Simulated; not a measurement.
**AlAs (F-43m): from the cell to its phonons**

Aim: the vibrations of AlAs (F-43m), their spectra, and whether the structure is stable.

Program: an electronic-structure code. Level of theory: DFT PBE, scalar-relativistic, plane waves, PAW. Results are calculated unless marked as measured.

**1. Set-up**

It takes space group F-43m (No. 216, cubic). The conventional cell has a = 5.661 Å, b = 5.661 Å, c = 5.661 Å, α = 90.00°, β = 90.00°, γ = 90.00°. Al has 4 As at 2.45 Å nearest. As has 4 Al at 2.45 Å nearest. Farther neighbours are not listed.

**2. Relaxation**

The cell and atoms are relaxed, since residual forces and stress would shift the frequencies.

input.yaml

```yaml
crystal:
  lattice:
    - [0.0, 2.8304, 2.8304]
    - [2.8304, 0.0, 2.8304]
    - [2.8304, 2.8304, 0.0]
  atoms:
    - { symbol: Al, position: [0.0, 0.0, 0.0] }
    - { symbol: As, position: [0.25, 0.25, 0.25] }
kpoints:
  mp_grid: { grid: [8, 8, 8] }
hamiltonian:
  xc: pbe
scf:
  occupations: { method: gaussian, width: 0.02 }
output:
  forces: true
  stress: true
  eigenvalues: true
  write_density: true
  write_potential: true
  elf: true
  volumetric_format: npy
relax:
  adjacent_minimum: "off"
  f_tol: 0.005
  max_steps: 80
  cell: { stress_tol: 0.05 }
```

Launch:

```
$ dft run input.yaml --threads 4 --pin off --max-ram 7168MiB --backend cpu --events-out ev --progress --plain --runs-dir out
```

Numbers of over 12 decimals in the logs are rounded to 6 here.

What it wrote:

```text
Engine: dft, x86_64-unknown-linux-gnu
Pseudopotentials: kind: paw
Pseudopotential: Al, paw, valence charge 3, recommended cutoff 420 eV (normal), Al.paw
Pseudopotential: As, paw, valence charge 15, recommended cutoff 420 eV (normal), As.paw
Functional definition: PBE
  parameter kappa = 0.804
  parameter beta = 0.066725
  exchange = pbe_x(kappa = kappa, mu = beta*pi^2/3)
  correlation = pbe_c(beta = beta)
Crystal: 2 atoms, lattice volume = 45.350 Å³
Basis set: ecut = 420 eV, 893 PW (Γ), exchange–correlation on 54×54×54 points (8 copies of the dense FFT grid, shifted against one another)
Bands: 13, of which v1, the nominal top of the filled ones, is band 9 counted from 1 (8 counted from 0)
Symmetry: 24 space group operations
Space group: F-43m (ITA 216), of the structure as read, at distance tolerance 3.6e-5 Å
k-points: 29 of 512 (time reversal used)
Non-local potential: Al, projectors of the file, l = 0: 2, l = 1: 2, l = 2: 1
Non-local potential: As, projectors of the file, l = 0: 2, l = 1: 2, l = 2: 3, l = 3: 1
PAW form: soft (Blöchl's): semilocal exchange-correlation on the pseudo side does not see the compensation charge
PAW one-centre angular grid: Al, 110 points (default); XC on 64 Gauss nodes
PAW one-centre angular grid: As, 590 points (default); XC on 64 Gauss nodes
Initial density: superposition of atomic densities (neutral atoms: chi_scale 0, normalization atom), corrected by the library's trained network
Initial wavefunctions: pseudopotential atomic-orbital guess
Functional: x = pbe(κ = 0.804, μ = 0.219515), c = pbe(β = 0.066725)
SCF iter   1: F=—  HF=-5394.602308 eV  |F-HF|=—  |Δ(HF+E_count)|=         —  Δρ=1.65e-3  dr2=2.26e-3  ethr=1.77e-3  ⟨swp⟩=6.0  Hψ=2352  notcnv=0
preconditioner: auto → none  [insulator: Δε(μ)=1.420 eV  Ē_g=9.908 eV  σ=0.020 eV  W_gap=1.00  n_scr=14 (ndim 8)  ℏωp=15.6 eV  f_vac=0.006  D(μ)=0.00/eV (n_scr^D=0)  ε∞_Penn≈3.5]
SCF iter   2: F=—  HF=-5394.601576 eV  |F-HF|=—  |Δ(HF+E_count)|=   7.32e-4  Δρ=4.89e-4  dr2=1.04e-4  ethr=1.26e-5  ⟨swp⟩=2.1  Hψ=803  notcnv=0
SCF iter   3: F=—  HF=-5394.601618 eV  |F-HF|=—  |Δ(HF+E_count)|=   4.19e-5  Δρ=1.97e-4  dr2=1.22e-5  ethr=5.80e-7  ⟨swp⟩=2.0  Hψ=462  notcnv=0
SCF iter   4: F=—  HF=-5394.601586 eV  |F-HF|=—  |Δ(HF+E_count)|=   3.19e-5  Δρ=2.08e-5  dr2=1.01e-7  ethr=6.76e-8  ⟨swp⟩=2.0  Hψ=490  notcnv=0
iter 5 did not close the SCF: its close was put off for the readings that it lacked (scf_convergence_deferred on its scf_iter line)
SCF iter   5: F=-5394.601586 eV  HF=-5394.601586 eV  |F-HF|=4.59e-8  |Δ(HF+E_count)|=   1.62e-7  Δρ=4.65e-6  dr2=1.20e-8  ethr=5.59e-10  ⟨swp⟩=2.0  Hψ=638  notcnv=0
SCF iter   6: F=-5394.601586 eV  HF=-5394.601586 eV  |F-HF|=7.26e-10  |Δ(HF+E_count)|=   1.98e-8  Δρ=1.23e-6  dr2=3.55e-10  ethr=6.68e-11  ⟨swp⟩=5.0  Hψ=1967  notcnv=0
SCF 1 converged in 6 iterations: F = -5394.601586 eV  dr2 = 3.55e-10
  greatest PAW one-centre occupation: 0.999 electrons in one spin orbital (limit 2), on the As atom at site 1 (counted from 0), in its partial waves of l = 2
relax step   1: F+E_penalty+E_count = -5394.60158571 eV  Δ(F+E_penalty+E_count) = +0.000e0 eV  max|allowed force component| = 8.905e-17 eV/Å  Δτ_max = 0.0000 Å  P = +2.587 GPa  Ω = 45.350 Å³  (6 SCF iters, dr2 threshold 1.00e-7 eV, accepted)
Crystal: 2 atoms, lattice volume = 46.757 Å³
Basis set: ecut = 420 eV, 941 PW (Γ), exchange–correlation on 54×54×54 points (8 copies of the dense FFT grid, shifted against one another)
Initial density: handed on by an earlier stage of this run
Initial wavefunctions: those handed on with the density
iter 1 solved again at ethr=6.76e-6 eV; its pass at ethr=3.10e-3 eV (dr2=1.22e-3 eV) is discarded
SCF iter   1: F=—  HF=-5394.614189 eV  |F-HF|=—  |Δ(HF+E_count)|=         —  Δρ=1.28e-3  dr2=1.21e-3  ethr=6.76e-6  ⟨swp⟩=1.1  Hψ=2688  notcnv=0
preconditioner: auto → none  [insulator: Δε(μ)=1.486 eV  Ē_g=9.755 eV  σ=0.020 eV  W_gap=1.00  n_scr=14 (ndim 8)  ℏωp=15.4 eV  f_vac=0.010  D(μ)=0.00/eV (n_scr^D=0)  ε∞_Penn≈3.5]
SCF iter   2: F=—  HF=-5394.613961 eV  |F-HF|=—  |Δ(HF+E_count)|=   2.28e-4  Δρ=5.60e-4  dr2=1.65e-4  ethr=6.72e-6  ⟨swp⟩=2.4  Hψ=473  notcnv=0
SCF iter   3: F=—  HF=-5394.613912 eV  |F-HF|=—  |Δ(HF+E_count)|=   4.95e-5  Δρ=1.43e-4  dr2=1.66e-5  ethr=9.14e-7  ⟨swp⟩=2.7  Hψ=645  notcnv=0
SCF iter   4: F=—  HF=-5394.613908 eV  |F-HF|=—  |Δ(HF+E_count)|=   3.56e-6  Δρ=4.51e-5  dr2=6.03e-7  ethr=9.22e-8  ⟨swp⟩=2.0  Hψ=638  notcnv=0
SCF iter   5: F=-5394.613909 eV  HF=-5394.613909 eV  |F-HF|=1.10e-8  |Δ(HF+E_count)|=   6.23e-7  Δρ=5.13e-6  dr2=1.01e-8  ethr=1.11e-9  ⟨swp⟩=9.3  Hψ=2553  notcnv=0
SCF 2 converged in 5 iterations: F = -5394.613909 eV  dr2 = 1.01e-8
relax step   2: F+E_penalty+E_count = -5394.61390894 eV  Δ(F+E_penalty+E_count) = -1.232e-2 eV  max|allowed force component| = 1.077e-17 eV/Å  Δτ_max = 0.0000 Å  P = +0.335 GPa  Ω = 46.757 Å³  energy of the carried Pulay correction = -2.535e-4 eV  (5 SCF iters, dr2 threshold 2.00e-7 eV, accepted)
Crystal: 2 atoms, lattice volume = 46.974 Å³
iter 1 solved again at ethr=1.57e-7 eV; its pass at ethr=3.10e-3 eV (dr2=2.83e-5 eV) is discarded
SCF iter   1: F=—  HF=-5394.614165 eV  |F-HF|=—  |Δ(HF+E_count)|=         —  Δρ=1.90e-4  dr2=2.70e-5  ethr=1.57e-7  ⟨swp⟩=2.0  Hψ=2544  notcnv=0
preconditioner: auto → none  [insulator: Δε(μ)=1.502 eV  Ē_g=9.735 eV  σ=0.020 eV  W_gap=1.00  n_scr=14 (ndim 8)  ℏωp=15.3 eV  f_vac=0.007  D(μ)=0.00/eV (n_scr^D=0)  ε∞_Penn≈3.5]
SCF iter   2: F=—  HF=-5394.614109 eV  |F-HF|=—  |Δ(HF+E_count)|=   5.59e-5  Δρ=8.43e-5  dr2=3.76e-6  ethr=1.50e-7  ⟨swp⟩=2.5  Hψ=478  notcnv=0
SCF iter   3: F=—  HF=-5394.614109 eV  |F-HF|=—  |Δ(HF+E_count)|=   1.11e-7  Δρ=2.14e-5  dr2=3.75e-7  ethr=2.09e-8  ⟨swp⟩=3.0  Hψ=652  notcnv=0
SCF iter   4: F=-5394.614109 eV  HF=-5394.614109 eV  |F-HF|=1.20e-8  |Δ(HF+E_count)|=   6.55e-8  Δρ=6.81e-6  dr2=1.39e-8  ethr=1.11e-9  ⟨swp⟩=8.9  Hψ=2728  notcnv=0
SCF 3 converged in 4 iterations: F = -5394.614109 eV  dr2 = 1.39e-8
relax step   3: F+E_penalty+E_count = -5394.61410931 eV  Δ(F+E_penalty+E_count) = -2.004e-4 eV  max|allowed force component| = 2.132e-17 eV/Å  Δτ_max = 0.0000 Å  P = +0.019 GPa  Ω = 46.974 Å³  energy of the carried Pulay correction = -2.919e-4 eV  (4 SCF iters, dr2 threshold 2.00e-7 eV, accepted)
Basis set: ecut = 420 eV, 941 PW (Γ), exchange–correlation on 60×60×60 points (8 copies of the dense FFT grid, shifted against one another)
Initial wavefunctions: pseudopotential atomic-orbital guess (no wavefunctions were taken with the density)
iter 1 solved again at ethr=1.53e-7 eV; its pass at ethr=3.10e-3 eV (dr2=2.75e-5 eV) is discarded
SCF iter   1: F=—  HF=-5394.614435 eV  |F-HF|=—  |Δ(HF+E_count)|=         —  Δρ=2.87e-5  dr2=5.59e-8  ethr=1.53e-7  ⟨swp⟩=2.7  Hψ=3229  notcnv=0
preconditioner: auto → none  [insulator: Δε(μ)=1.503 eV  Ē_g=9.736 eV  σ=0.020 eV  W_gap=1.00  n_scr=14 (ndim 8)  ℏωp=15.3 eV  f_vac=0.006  D(μ)=0.00/eV (n_scr^D=0)  ε∞_Penn≈3.5]
SCF iter   2: F=—  HF=-5394.614443 eV  |F-HF|=—  |Δ(HF+E_count)|=   8.05e-6  Δρ=1.53e-5  dr2=2.13e-8  ethr=3.11e-10  ⟨swp⟩=2.0  Hψ=638  notcnv=0
SCF iter   3: F=—  HF=-5394.614444 eV  |F-HF|=—  |Δ(HF+E_count)|=   9.14e-7  Δρ=4.40e-6  dr2=1.88e-9  ethr=1.19e-10  ⟨swp⟩=2.0  Hψ=493  notcnv=0
SCF iter   4: F=—  HF=-5394.614444 eV  |F-HF|=—  |Δ(HF+E_count)|=   8.09e-8  Δρ=7.03e-7  dr2=1.30e-10  ethr=1.04e-11  ⟨swp⟩=2.0  Hψ=638  notcnv=0
SCF iter   5: F=-5394.614444 eV  HF=-5394.614444 eV  |F-HF|=2.18e-11  |Δ(HF+E_count)|=   1.35e-9  Δρ=1.35e-7  dr2=7.10e-12  ethr=1.00e-12  ⟨swp⟩=5.9  Hψ=1440  notcnv=0
SCF 4 converged in 5 iterations: F = -5394.614444 eV  dr2 = 7.10e-12
relax step   4: F+E_penalty+E_count = -5394.61444365 eV  Δ(F+E_penalty+E_count) = -3.343e-4 eV  max|allowed force component| = 2.046e-17 eV/Å  Δτ_max = 0.0000 Å  P = +0.029 GPa  Ω = 46.974 Å³  stress off target by 2.87e-2 GPa  SCF on the basis re-selected at this cell (its energy is not comparable with the rows above)  (5 SCF iters)
basis re-selected at this cell: Δ(F+E_penalty+E_count) = -3.343e-4 eV, ΔP = +0.010 GPa vs the last step (what re-selecting the basis moved, of the pressure what is left beyond the Pulay correction that the steps carried, after the strain that the cell walked since its last selection, with what the two solves' SCF thresholds leave and, on support functions, any second-order correction that the steps lacked; it is no measure of the basis error at this ecutwfc). The dense FFT grid was sized anew with the basis: this SCF ran on 30×30×30 points, the steps before it on 27×27×27, so part of this shift can come from that change (see relax.cell in the input reference). [rest of the remark cut]
SCF converged after 5 iterations
Free energy (F): -5394.614444 eV
Harris-Foulkes:  -5394.614444 eV  (|F-HF|=2.18e-11)
Internal energy: -5394.614444 eV  (E = F + TS)
E sigma→0 (E₀):  -5394.614444 eV
Fermi energy:    6.739661 eV
--- Per-component energies (eV) ---
  E_band       = -272.491904
  E_kinetic    = 125.795553
  E_local      = -2140.708325  (includes V_loc(G=0)·N_el)
  E_nonlocal   = -660.042623
  E_hartree    = 1141.378258
  E_xc         = -118.644977
  E_vxc        = -107.843186  (∫ρ·V_xc dr)
  E_paw        = -2303.044593  (= ΣΔE_a)
  E_vpaw       = 227.550045  (= ΣTr[D̂ρ^β])
  E_aug_tail   = 0.000007  (compensation charges beyond the density's cutoff)
  E_ewald      = -1439.347743
  E_smearing   = -0.000000  (= −TS)
  E_closure    = -0.000000  (closes the sum)
  Σ components = -5394.614444   (vs F -5394.614444, Δ=0.00e0)
--- Forces (eV/Å), atoms counted from 1 ---
  atom   1  Al     0.00000000     0.00000000    -0.00000000
  atom   2  As    -0.00000000    -0.00000000     0.00000000
  max |Σ_I F_I| component: 3.77e-17 eV/Å
--- Stress (GPa, compression-positive) ---
        0.028682      -0.000000      -0.000000
       -0.000000       0.028682       0.000000
       -0.000000       0.000000       0.028682
  P = ⅓ Tr σ = 0.0287 GPa (0.287 kbar)
--- Band table (eV; the first three rows and the last of 29) ---
  k-point 0: bands = [... 5 lower, -5.6825, 5.9880, 5.9880, 5.9880, 7.7663, 10.2301, 10.2301, 10.2301]
  k-point 1: bands = [... 5 lower, -5.5368, 4.5657, 5.8334, 5.8334, 8.5700, 10.5024, 10.5024, 10.5820]
  k-point 2: bands = [... 5 lower, -5.1341, 2.6698, 5.5268, 5.5268, 8.4614, 10.8458, 10.8458, 12.2372]
  k-point 28: bands = [... 5 lower, -3.8035, 1.0041, 2.9509, 3.2896, 10.3044, 11.4542, 11.5733, 12.0142]
--- Relaxed structure (3 steps of the walk, 3 accepted, 1 SCFs on fresh bases) ---
  F+E_penalty+E_count = -5394.61444365 eV   max|allowed force component| = 2.046e-17 eV/Å   (the final SCF, on the basis selected at the relaxed cell)
  cell:  # Å, volume = 46.9744 Å³
    - [0, 2.863807, 2.863807]
    - [2.863807, 0, 2.863807]
    - [2.863807, 2.863807, 0]
  atoms:
    - { symbol: Al, position: [0, 0, 0] }
    - { symbol: As, position: [0.25, 0.25, 0.25] }
```

Run time: 1.1 s. Hardware: 4 threads of AMD EPYC 9R45, shared host; peak memory 0.42 GiB; 3.4 s of CPU time.

The steps of the relaxation:

```tsv
step	energy less that of the first step (eV)	largest force component (eV/Å)	pressure (GPa)	volume (Å³)
1	0.0000	0.0000	2.59	45.35
2	-0.0123	0.0000	0.33	46.76
3	-0.0125	0.0000	0.02	46.97
4*	-0.0129	0.0000	0.03	46.97
```

Relaxation steps marked * repeat the geometry before them on a plane-wave basis chosen anew for their cell, so energy and pressure can jump there.

Forces are held to the 24 operations that the run works with; a distortion that breaks them can't arise in this run.

```tsv
conventional cell, symmetrised	before	after	change
a (Å)	5.661	5.728	+1.2 %
b (Å)	5.661	5.728	+1.2 %
c (Å)	5.661	5.728	+1.2 %
volume (Å³/atom)	22.67	23.49	+3.6 %
```

Final coordinates:

```xyz
2
Lattice="0.0000 2.8638 2.8638 2.8638 0.0000 2.8638 2.8638 2.8638 0.0000" Properties=species:S:1:pos:R:3 pbc="T T T"
Al    0.0000    0.0000    0.0000
As    1.4319    1.4319    1.4319
```

Numbers from this step:

```yaml
pressure: 0.02868 GPa
gap_on_the_k_mesh: 1.503 eV
volume_per_atom: 23.49 Å³
direct_gap_on_mesh: 1.778 eV
```

Valence density in the ac plane of a cell with a along [110], b along [-110] and c along [001] of the cube at fractional y = 0.000, with atoms of Al and As within 0.2 Å of it. It is the smooth field of the valence electrons, not physical close to the nuclei.

Ten steps, logarithmic in the rise over the least value, from '_' (0 e/Å³) to '@' (26 e/Å³), each cell a mean:
```
____................______..................__
__....::::----::::....____..::::------::::..__
......::==####==::..........::--**##**--::....
__....--**@@@@**--....____..::==%%@@%%==::..__
____..::**%%%%**::..________..==##@@##==..____
______..--++++--..__________..::==++==::..____
______....::::....____________..::::::..______
__________....__________________......________
______________________________________________
______________________________________________
______________________________________________
______________________________________________
______________________________________________
______________________________________________
______________________________________________
______..________..__________..__________..____
```
Columns run along a (8.1 Å), rows up along c (5.7 Å), edges of the conventional cell, whose origin can differ from the input's. Atoms in or near the plane, at fractional coordinates: Al at (0.50, 0.00), Al at (0.00, 0.00), As at (0.75, 0.75), As at (0.25, 0.75).

ELF in the ac plane of a cell with a along [110], b along [-110] and c along [001] of the cube at fractional y = 0.000, with atoms of Al and As within 0.2 Å of it. It is the smooth field of the valence electrons, not physical close to the nuclei.

Values, 9 rows by 16 columns, each cell a mean:
```
0.15 0.70 0.85 0.70 0.67 0.81 0.83 0.27 0.15 0.70 0.85 0.70 0.67 0.81 0.83 0.27
0.46 0.82 0.76 0.43 0.35 0.67 0.83 0.60 0.46 0.82 0.76 0.43 0.35 0.67 0.83 0.60
0.23 0.56 0.62 0.34 0.27 0.56 0.62 0.32 0.23 0.56 0.62 0.34 0.27 0.56 0.62 0.32
0.05 0.26 0.54 0.62 0.62 0.58 0.37 0.09 0.05 0.26 0.54 0.62 0.62 0.58 0.37 0.09
0.02 0.05 0.22 0.43 0.47 0.30 0.09 0.02 0.02 0.05 0.22 0.43 0.47 0.30 0.09 0.02
0.05 0.04 0.04 0.07 0.08 0.05 0.04 0.05 0.05 0.04 0.04 0.07 0.08 0.05 0.04 0.05
0.24 0.16 0.06 0.02 0.02 0.04 0.12 0.22 0.24 0.16 0.06 0.02 0.02 0.04 0.12 0.22
0.31 0.28 0.16 0.07 0.05 0.12 0.25 0.31 0.31 0.28 0.16 0.07 0.05 0.12 0.25 0.31
0.11 0.22 0.48 0.41 0.38 0.47 0.35 0.09 0.11 0.22 0.48 0.41 0.38 0.47 0.35 0.09
```
Columns run along a (8.1 Å), rows up along c (5.7 Å), edges of the conventional cell, whose origin can differ from the input's. Atoms in or near the plane, at fractional coordinates: Al at (0.50, 0.00), Al at (0.00, 0.00), As at (0.75, 0.75), As at (0.25, 0.75).

Electrostatic potential energy in the ac plane of a cell with a along [110], b along [-110] and c along [001] of the cube at fractional y = 0.000, with atoms of Al and As within 0.2 Å of it. With pseudopotentials it is smooth inside the atoms' cores, unlike the true potential.

Ten even steps from '0' (-11 eV) to '9' (11 eV), each cell a mean:
```
41167667611430477677403
00452113540002541014520
35631661365346514741564
78715994178787418981478
99723993279998507970589
99850221589999721212799
99985335899999874347899
99998888999999998889999
99999999999999999999999
99999999999999999999999
99999999999999999999999
89999999999889999999998
67899999987667899999876
12689999852114789998741
10278998720100589998500
51068998601540378987304
```
Columns run along a (8.1 Å; values clipped at the 3rd and 97th percentile), rows up along c (5.7 Å), edges of the conventional cell, whose origin can differ from the input's. Atoms in or near the plane, at fractional coordinates: Al at (0.50, 0.00), Al at (0.00, 0.00), As at (0.75, 0.75), As at (0.25, 0.75).

In this step the volume went from 22.67 to 23.49 Å³/atom.

**3. Relaxing to small forces for the phonons**

Phonons need a cell at rest on their own settings, so the relaxation is repeated with tight tolerances on forces and stress on the k mesh and occupations of the first response run.

input.yaml

```yaml
crystal:
  lattice:
    - [0.0, 2.8638066099, 2.8638066099]
    - [2.8638066099, 0.0, 2.8638066099]
    - [2.8638066099, 2.8638066099, 0.0]
  atoms:
    - { symbol: Al, position: [0.0, 0.0, 0.0] }
    - { symbol: As, position: [0.25, 0.25, 0.25] }
kpoints:
  mp_grid: { grid: [8, 8, 8] }
hamiltonian:
  xc: pbe
scf:
  occupations: { method: fixed }
output:
  forces: true
  stress: true
  eigenvalues: true
relax:
  adjacent_minimum: "off"
  f_tol: 0.001
  max_steps: 60
  cell: { stress_tol: 0.01 }
```

What it wrote:

```text
[...]
Crystal: 2 atoms, lattice volume = 46.974 Å³
Basis set: ecut = 420 eV, 941 PW (Γ), exchange–correlation on 60×60×60 points (8 copies of the dense FFT grid, shifted against one another)
Bands: 13, of which v1, the nominal top of the filled ones, is band 9 counted from 1 (8 counted from 0)
Symmetry: 24 space group operations
[...]
k-points: 29 of 512 (time reversal used)
[...]
k-point 28: bands = [... 5 lower, -3.8067, 1.0010, 2.9482, 3.2868, 10.3003, 11.4482, 11.5679, 12.0097]
--- Relaxed structure (2 steps of the walk, 2 accepted, 1 SCFs on fresh bases) ---
[...]
cell:  # Å, volume = 46.9923 Å³
    - [0, 2.864171, 2.864171]
    - [2.864171, 0, 2.864171]
    - [2.864171, 2.864171, 0]
  atoms:
    - { symbol: Al, position: [0, 0, 0] }
    - { symbol: As, position: [0.25, 0.25, 0.25] }
[key lines of the parts left out:]
SCF converged after 6 iterations
Free energy (F): -5394.614455 eV
Fermi energy:    5.983970 eV
P = ⅓ Tr σ = 0.0030 GPa (0.030 kbar)
```

Wall time 0.83 s (4 threads); peak memory 0.41 GiB.

Little changed from the start: no atom moved by 0.005 Å and no cell edge by 0.1 %.

Numbers from this step:

```yaml
pressure: 0.002955 GPa
gap_on_the_k_mesh: 1.504 eV
volume_per_atom: 23.50 Å³
direct_gap_on_mesh: 1.775 eV
```

The forces vanish by symmetry and the pressure is 0.003 GPa, within the tolerances set. The cell now holds 23.50 Å³/atom.

[end of part 1 of 2]

[Logs are printed without paths, hosts, clocks, repeated set-up lines and the standing remarks that a program may print on its own settings, such as how far it seeks lower states.]

[Hosts, paths, dates, database ids (printed as entryN), source tags and the programs' standing remarks are cut or masked in the printed files.]
